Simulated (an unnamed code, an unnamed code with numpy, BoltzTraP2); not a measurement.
**CaO: deformation potentials from strained cells**

Wanted: volume and shear deformation potentials of CaO, with elastic constants from the same runs. The cell was relaxed beforehand at this level; its volume lies 6.2 % under that of the starting entry.

Calculated with the unnamed code; DFT LDA, scalar-relativistic, plane waves, PAW.

Most raw output is cut from this account.

### Step 1. The structure

It takes space group P6_3/mmc (No. 194, hexagonal). Conventional cell: a = 3.909 Å, b = 3.909 Å, c = 4.684 Å, α = 90.00°, β = 90.00°, γ = 120.00°. Nearest to Ca lie 5 O at 2.26 to 2.34 Å. Nearest to O lie 5 Ca at 2.26 to 2.34 Å. Farther neighbours and most contacts between anions are not listed.

### Step 2. Tighter thresholds

The runs that follow take small differences, which need a base closer to rest than an ordinary relaxation gives.

input.yaml

```yaml
crystal:
  lattice:
    - [3.9088234038, 0.0, 0.0]
    - [-1.9544117019, 3.3851403666, 0.0]
    - [0.0, 0.0, 4.6839899287]
  atoms:
    - { symbol: Ca, position: [0.3333333333, 0.6666666667, 0.75] }
    - { symbol: Ca, position: [0.6666666667, 0.3333333333, 0.25] }
    - { symbol: O, position: [0.3333333333, 0.6666666667, 0.25] }
    - { symbol: O, position: [0.6666666667, 0.3333333333, 0.75] }
kpoints:
  mp_grid: { grid: [9, 9, 6] }
hamiltonian:
  xc: lda
scf:
  occupations: { method: fixed }
output:
  forces: true
  stress: true
  eigenvalues: true
  write_density: true
  write_potential: true
  elf: true
  volumetric_format: npy
relax:
  adjacent_minimum: "off"
  f_tol: 0.001
  max_steps: 60
  cell: { stress_tol: 0.01 }
```

Started as:

```bash
$ dft run input.yaml --threads 2 --pin off --max-ram 5120MiB --backend cpu --events-out ev --progress --plain --runs-dir out
```

Wall time 4.5 s (2 threads of Arm Neoverse V2, shared host); peak memory 0.34 GiB; 8.7 s of CPU time.

Little changed from the start: no atom moved by 0.005 Å and no cell edge by 0.1 %.

This step gave:

- free energy: -4662.8354 eV
- pressure: 6.60e-4 GPa
- energy per atom: -1165.7089 eV
- volume per atom: 15.49 Å³
- VBM k: 0, 0, 0
- CBM k: 0, 0, 0
- gap on the ground-state mesh: 3.221 eV
- direct gap on the ground-state mesh: 3.221 eV

### Step 3. Effective masses

Central differences along 13 directions give the curvature at each extremum. Two step lengths are used, which the caption names.

input.yaml

```yaml
crystal:
  lattice:
    - [3.9086417119, 0.0, 0.0]
    - [-1.9543208559, 3.3849830168, 0.0]
    - [0.0, 0.0, 4.6834879037]
  atoms:
    - { symbol: Ca, position: [0.3333333333, 0.6666666667, 0.75] }
    - { symbol: Ca, position: [0.6666666667, 0.3333333333, 0.25] }
    - { symbol: O, position: [0.3333333333, 0.6666666667, 0.25] }
    - { symbol: O, position: [0.6666666667, 0.3333333333, 0.75] }
kpoints:
  mp_grid: { grid: [9, 9, 6] }
hamiltonian:
  xc: lda
scf:
  occupations: { method: gaussian, width: 0.01 }
  n_extra_bands: 10
output:
  eigenvalues: true
  eigenstates:
    kpoints:
      - [0.0, 0.0, 0.0]
      - [0.004976637, -0.002488319, 0.0]
      - [0.0, 0.004309894, 0.0]
      - [0.0, 0.0, 0.005963202]
      - [0.003519014, 0.001288048, 0.0]
      - [0.003519014, -0.004807062, 0.0]
      - [0.003519014, -0.001759507, 0.004216621]
      - [0.003519014, -0.001759507, -0.004216621]
      [... 204 more points cut here ...]
checkpoint:
  read: start.run
  write: ck
  compress: false
  write_wavefunctions: false
  write_every: 100000
```

The job ended after 5.5 s (2 threads; peak memory 0.38 GiB).

Numbers from this step:

| Property | Result |
| --- | --- |
| gap | 3.221 eV |
| least direct gap at the extrema | 3.221 eV |

Principal masses from central differences at 0.008 and 0.03 1/Å; none where several bands meet, where no mass tensor could be fitted or where the gap at the point is too small for a parabola. Band extrema:

```csv
band,point,k1,k2,k3,valleys in the zone,degeneracy,E - E_VBM (eV),direct gap there (eV),m1 (m_e),m2 (m_e),m3 (m_e),DOS mass of one valley (m_e),conductivity mass (m_e),non-parabolicity (1/eV)
conduction,Γ,0,0,0,1,1,3.221,3.221,0.385,0.385,0.563,0.437,0.431,-
conduction,K,0.3333,0.3333,0,2,1,3.879,4.155,0.569,0.781,0.781,0.702,0.694,-
valence,Γ,0,0,0,1,1,0,3.221,0.347,2.23,2.23,1.2,0.794,-
valence,K,0.3333,0.3333,0,2,1,-0.2763,4.155,1.2,2.64,2.64,2.03,1.89,-
```

The refined gap is 3.221 eV, within a few meV of the value on the ground-state mesh.

### Step 4. Strained cell: uniform, +0.5 %

Uniform scaling of the cell gives the volume potentials and the stiffness against it.

The cell differs from the one that the last finished run ended in (a 3.909 → 3.928 Å, b 3.909 → 3.928 Å, c 4.683 → 4.707 Å).

input.yaml

```yaml
crystal:
  lattice:
    - [3.9281849205, 0.0, 0.0]
    - [-1.9640924602, 3.4019079319, 0.0]
    - [0.0, 0.0, 4.7069053433]
  atoms:
    - { symbol: Ca, position: [0.3333333333, 0.6666666667, 0.75] }
    - { symbol: Ca, position: [0.6666666667, 0.3333333333, 0.25] }
    - { symbol: O, position: [0.3333333333, 0.6666666667, 0.25] }
    - { symbol: O, position: [0.6666666667, 0.3333333333, 0.75] }
kpoints:
  mp_grid: { grid: [6, 6, 4] }
hamiltonian:
  xc: lda
scf:
  occupations: { method: gaussian, width: 0.01 }
  n_extra_bands: 7
output:
  forces: true
  stress: true
  eigenvalues: true
  eigenstates:
    kpoints: [[0.0, 0.0, 0.0], [0.333333333, 0.333333333, 0.0], [0.0, 0.0, 0.0]]
  write_potential: true
  volumetric_format: npy
```

Elapsed: 1.1 s, on 2 threads; peak memory 0.29 GiB.

A gap read on the k-mesh alone can miss the band edges.

From the run's Fermi level; bands 1 to 16 are filled. Levels at the listed points:

```csv
k1,k2,k3,band 14 (eV),band 15 (eV),band 16 (eV),band 17 (eV),band 18 (eV),band 19 (eV)
0,0,0,-2.846,-2.657,-1.585,1.585,4.545,4.545
0.3333,0.3333,0,-2.319,-2.319,-1.862,2.298,2.33,5.759
0,0,0,-2.846,-2.657,-1.585,1.585,4.545,4.545
```

The pressure is -1.50 GPa.

### Step 5. Strained cell: uniform, -0.5 %

The opposite sign, so that central differences cancel the even orders.

The cell differs from the one that the last finished run ended in (a 3.928 → 3.889 Å, b 3.928 → 3.889 Å, c 4.707 → 4.660 Å).

Edit input.yaml of step 4 so:

```diff
@@ -2,5 +2,5 @@
   lattice:
-    - [3.9281849205, 0.0, 0.0]
-    - [-1.9640924602, 3.4019079319, 0.0]
-    - [0.0, 0.0, 4.7069053433]
+    - [3.8890985033, 0.0, 0.0]
+    - [-1.9445492517, 3.3680581017, 0.0]
+    - [0.0, 0.0, 4.6600704642]
   atoms:
```

Elapsed: 1.1 s, on 2 threads; peak memory 0.29 GiB; 2 s of CPU time.

From the run's Fermi level; bands 1 to 16 are filled. Levels at the listed points:

```csv
k1,k2,k3,band 14 (eV),band 15 (eV),band 16 (eV),band 17 (eV),band 18 (eV),band 19 (eV)
0,0,0,-2.94,-2.681,-1.636,1.636,4.559,4.559
0.3333,0.3333,0,-2.372,-2.372,-1.911,2.238,2.291,5.812
0,0,0,-2.94,-2.681,-1.636,1.636,4.559,4.559
```

The pressure is 1.61 GPa.

The run ends at a pressure of 1.61 GPa.

### Step 6. Strained cell: along x, +0.5 %

A stretch along x gives the potentials and stresses for that axis.

The cell differs from the one that the last finished run ended in (a 3.889 → 3.928 Å, b 3.889 → 3.914 Å, c 4.660 → 4.683 Å).

Edit input.yaml of step 5 so:

```diff
@@ -2,5 +2,5 @@
   lattice:
-    - [3.8890985033, 0.0, 0.0]
-    - [-1.9445492517, 3.3680581017, 0.0]
-    - [0.0, 0.0, 4.6600704642]
+    - [3.9281849205, 0.0, 0.0]
+    - [-1.9640924602, 3.3849830168, 0.0]
+    - [0.0, 0.0, 4.6834879037]
   atoms:
@@ -25 +25,5 @@
   volumetric_format: npy
+relax:
+  adjacent_minimum: "off"
+  f_tol: 0.002
+  max_steps: 30
```

The job ended after 5.4 s (2 threads; peak memory 0.33 GiB; 10 s of CPU time).

No atom moved by 0.005 Å in the relaxation.

From the run's Fermi level; bands 1 to 16 are filled. Levels at the listed points:

```csv
k1,k2,k3,band 14 (eV),band 15 (eV),band 16 (eV),band 17 (eV),band 18 (eV),band 19 (eV)
0,0,0,-2.878,-2.656,-1.597,1.597,4.53,4.559
0.3333,0.3333,0,-2.33,-2.326,-1.88,2.283,2.313,5.787
0,0,0,-2.878,-2.656,-1.597,1.597,4.53,4.559
```

### Step 7. Strained cell: along x, -0.5 %

The cell differs from the one that the last finished run ended in (a 3.928 → 3.889 Å, b 3.914 → 3.904 Å, γ 120.1 → 119.9°).

Edit input.yaml of step 6 so:

```diff
@@ -2,4 +2,4 @@
   lattice:
-    - [3.9281849205, 0.0, 0.0]
-    - [-1.9640924602, 3.3849830168, 0.0]
+    - [3.8890985033, 0.0, 0.0]
+    - [-1.9445492517, 3.3849830168, 0.0]
     - [0.0, 0.0, 4.6834879037]
```

The job ended after 4.8 s (2 threads; peak memory 0.33 GiB; 9.3 s of CPU time).

No atom moved by 0.005 Å in the relaxation.

From the run's Fermi level; bands 1 to 16 are filled. Levels at the listed points:

```csv
k1,k2,k3,band 14 (eV),band 15 (eV),band 16 (eV),band 17 (eV),band 18 (eV),band 19 (eV)
0,0,0,-2.909,-2.684,-1.624,1.624,4.546,4.575
0.3333,0.3333,0,-2.366,-2.362,-1.893,2.255,2.309,5.784
0,0,0,-2.909,-2.684,-1.624,1.624,4.546,4.575
```

### Step 8. Strained cell: along z, +0.5 %

A stretch along z gives the potentials and stresses for that axis.

The cell differs from the one that the last finished run ended in (a 3.889 → 3.909 Å, c 4.683 → 4.707 Å; other edges change by under 0.2 %).

Edit input.yaml of step 7 so:

```diff
@@ -2,5 +2,5 @@
   lattice:
-    - [3.8890985033, 0.0, 0.0]
-    - [-1.9445492517, 3.3849830168, 0.0]
-    - [0.0, 0.0, 4.6834879037]
+    - [3.9086417119, 0.0, 0.0]
+    - [-1.9543208559, 3.3849830168, 0.0]
+    - [0.0, 0.0, 4.7069053433]
   atoms:
@@ -25,5 +25 @@
   volumetric_format: npy
-relax:
-  adjacent_minimum: "off"
-  f_tol: 0.002
-  max_steps: 30
```

Run time: 1.1 s. Hardware: 2 threads; peak memory 0.29 GiB; 2 s of CPU time.

From the run's Fermi level; bands 1 to 16 are filled. Levels at the listed points:

```csv
k1,k2,k3,band 14 (eV),band 15 (eV),band 16 (eV),band 17 (eV),band 18 (eV),band 19 (eV)
0,0,0,-2.882,-2.686,-1.611,1.611,4.562,4.562
0.3333,0.3333,0,-2.354,-2.354,-1.875,2.271,2.327,5.756
0,0,0,-2.882,-2.686,-1.611,1.611,4.562,4.562
```

At this level the gap is 3.22 eV on the k-mesh of the self-consistent run, which can miss the band edges.

### Step 9. Strained cell: along z, -0.5 %

The same strain reversed: the difference of the two runs gives the linear term.

The cell differs from the one that the last finished run ended in (c 4.707 → 4.660 Å).

Edit input.yaml of step 8 so:

```diff
@@ -4,3 +4,3 @@
     - [-1.9543208559, 3.3849830168, 0.0]
-    - [0.0, 0.0, 4.7069053433]
+    - [0.0, 0.0, 4.6600704642]
   atoms:
```

The job ended after 1.1 s (2 threads; peak memory 0.29 GiB; 2 s of CPU time).

From the run's Fermi level; bands 1 to 16 are filled. Levels at the listed points:

```csv
k1,k2,k3,band 14 (eV),band 15 (eV),band 16 (eV),band 17 (eV),band 18 (eV),band 19 (eV)
0,0,0,-2.909,-2.653,-1.609,1.609,4.543,4.543
0.3333,0.3333,0,-2.336,-2.336,-1.898,2.267,2.295,5.815
0,0,0,-2.909,-2.653,-1.609,1.609,4.543,4.543
```

The run ends at a pressure of 0.58 GPa.

### Step 10. Deformation potentials

Levels of different cells share no zero. Differences between bands need none; single edges are taken against the potential at the nuclei and a deep semicore band.

This step: DFT LDA, scalar-relativistic, plane waves, PAW (unnamed code with numpy post-processing).

This step gave:

| Quantity | Value |
| --- | --- |
| conduction volume potential | 0.796 eV, from the deepest semicore band |
| valence volume potential | 4.179 eV, from the deepest semicore band |
| longitudinal constants | 135.1, 135.1, 232.5 GPa, along x, y and z of the run's Cartesian frame, ions relaxed |
| modulus for uniform scaling (Voigt) | 103.4 GPa |
| bulk modulus | 102.6 GPa |
| volume deformation potential of the gap | -3.383 eV, dE_gap/dlnV |
| pressure coefficient of the gap | 36.1 meV/GPa |

Central differences at +-0.005; hydro per unit volume strain; mean over a degenerate set; potential at the nuclei: smooth potential under a Gaussian of 0.2 Å, mean over atoms; neither reference gives absolute potentials. Deformation, by row:

```csv
strain,band,point,kx (Å⁻¹),ky (Å⁻¹),kz (Å⁻¹),"dE/d(strain), from the electrostatic potential at the nuclei (eV)",the same from the deepest semicore band (eV),lowest branch less the mean (eV),highest branch less the mean (eV)
hydro,conduction,Γ,0,0,0,-0.472,0.796,-,-
hydro,conduction,K,-1.072,0,0,3.214,4.482,-,-
hydro,valence,Γ,0,0,0,2.911,4.179,-,-
xx,conduction,Γ,0,0,0,-1.481,-0.142,-,-
xx,conduction,K,-1.072,0,0,3.958,5.298,-,-
xx,valence,Γ,0,0,0,3.795,5.135,-,-
zz,conduction,Γ,0,0,0,1.549,2.673,-,-
zz,conduction,K,-1.072,0,0,1.727,2.852,-,-
zz,valence,Γ,0,0,0,1.085,2.209,-,-
```

One per cent more volume, by uniform scaling, moves the gap of 3.22 eV by -34 meV.

### Step 11. Summary of results

* conduction volume potential: 0.796 eV, from the deepest semicore band
* valence volume potential: 4.179 eV, from the deepest semicore band
* longitudinal constants: 135.1, 135.1, 232.5 GPa, along x, y and z of the run's Cartesian frame, ions relaxed
* modulus for uniform scaling (Voigt): 103.4 GPa
* bulk modulus: 102.6 GPa
* volume deformation potential of the gap: -3.383 eV, dE_gap/dlnV
* pressure coefficient of the gap: 36.1 meV/GPa

In words: The gap changes by -3.38 eV per unit of uniform volume strain, and by 36 meV per GPa of hydrostatic pressure. Uniform shrinking of the cell opens the gap. Pressure strains the axes unevenly, so the pressure coefficient follows from the strain along each axis and is not the volume potential over the bulk modulus. Differences between bands need no reference. Shifts of a single edge depend on the reference, and neither one used here is absolute. Heavy hole masses rest on level differences of a few meV, which the changing plane-wave count disturbs at this cutoff; they can be off by a quarter. Below cubic symmetry pressure strains the axes unequally, so the pressure coefficient is built from the potentials along the axes and differs from −a/B.

[Launcher and loader lines and one remark on files are left out of these logs.]

[Logs are printed without paths, hosts, clocks, repeated set-up lines and the standing remarks that a program may print on its own settings, such as how far it seeks lower states.]

[Hosts, paths, dates, database ids (printed as entryN), source tags and the programs' standing remarks are cut or masked in the printed files.]
